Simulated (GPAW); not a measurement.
Records of electronic-structure calculations.

How the form of the self-energy moves the gap of Mg2Ge (Fm-3m). The structure is cubic, space group Fm-3m (No. 225). Conventional cell: a = 6.378 Å, b = 6.378 Å, c = 6.378 Å, α = 90.00°, β = 90.00°, γ = 90.00°. Nearest to Mg lie 4 Ge at 2.76 Å. Ge has 8 Mg at 2.76 Å nearest. Farther neighbours are not listed. The calculation used DFT, LDA, plane waves, PAW (and 3 further levels or steps) in GPAW 26.7.0, with cutoff 450 eV, GPAW PAW setups 1.2.1 data release, 4×4×4 k-mesh, nbands 308 in one of its runs. The G0W0, Godby-Needs plasmon pole is 0.363 eV, the one-shot HSE06 is 0.550 eV and the G0W0, extrapolated in the cutoff is 0.479 eV. The one-shot PBE0 is 1.126 eV, the G0W0, full frequency, Hilbert transform is 0.399 eV and the known limits are not at the basis limit; no spin-orbit coupling; coarse k mesh. It took 6 runs, 6.4 min in all on 4 MPI ranks of Arm Neoverse V1, shared host (the runs of this entry). One-shot HSE06: +0.187 eV against G0W0, Godby-Needs plasmon pole. G0W0, extrapolated in the cutoff: +0.116 eV against G0W0, Godby-Needs plasmon pole, at other bands or cutoff, so not like for like. The database entry behind the starting cell differs from later determinations by our own check (0.1 to 0.3 % short, probably kX units). The cell and positions come from the Crystallography Open Database and are kept as given unless a step says otherwise. Limits: no spin-orbit coupling. Bands and cutoff are finite, so the gap is not at the basis limit. The miss can reach some tenths of an eV and take either sign; the mesh is an error of its own. The program warns of a poor linear fit in the extrapolation of some level, so the extrapolated values are rough. The 4×4×4 mesh is coarse for this cell, which bears on the long-range parts of exchange and screening.

[Runs of the session that timed out or met a known fault of the program may be left out.]

[Hosts, paths, dates, database ids (printed as entryN), source tags and the programs' standing remarks are cut or masked in the printed files.]
